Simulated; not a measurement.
Records of electronic-structure calculations.

```
Zn2SeS (P-4m2): relaxation for a chemical potential
1.0
     3.90945    0.00000    0.00000
     0.00000    3.90945    0.00000
     0.00000    0.00000    5.52451
Zn Se S
2 1 1
Direct
  0.50000 0.00000 0.76297
  0.00000 0.50000 0.23703
  0.00000 0.00000 0.50000
  0.50000 0.50000 0.00000
# method: plane-wave PAW DFT, r2SCAN; relaxation of a reference phase for chemical potentials; PAW set soft_1
# program: unnamed code
# settings: cutoff 500 eV, 7×7×5 k-mesh, smearing width 0.01 eV, PAW set soft 1
# cost: 1 run, 11 s in all on 4 threads of Arm Neoverse V2, shared host (the runs of this entry)
# formation energy from Zn (hcp), Se (trigonal (grey) selenium) and S (Pnnm): -0.907 eV/atom
# volume per atom, start and end: 21.10 and 21.11 Å³
# cell vectors at the end, lengths: 3.909, 3.909, 5.525 Å
```

[Logs are printed without paths, hosts, clocks, repeated set-up lines and the standing remarks that a program may print on its own settings, such as how far it seeks lower states.]

[Hosts, paths, dates, database ids (printed as entryN), source tags and the programs' standing remarks are cut or masked in the printed files.]
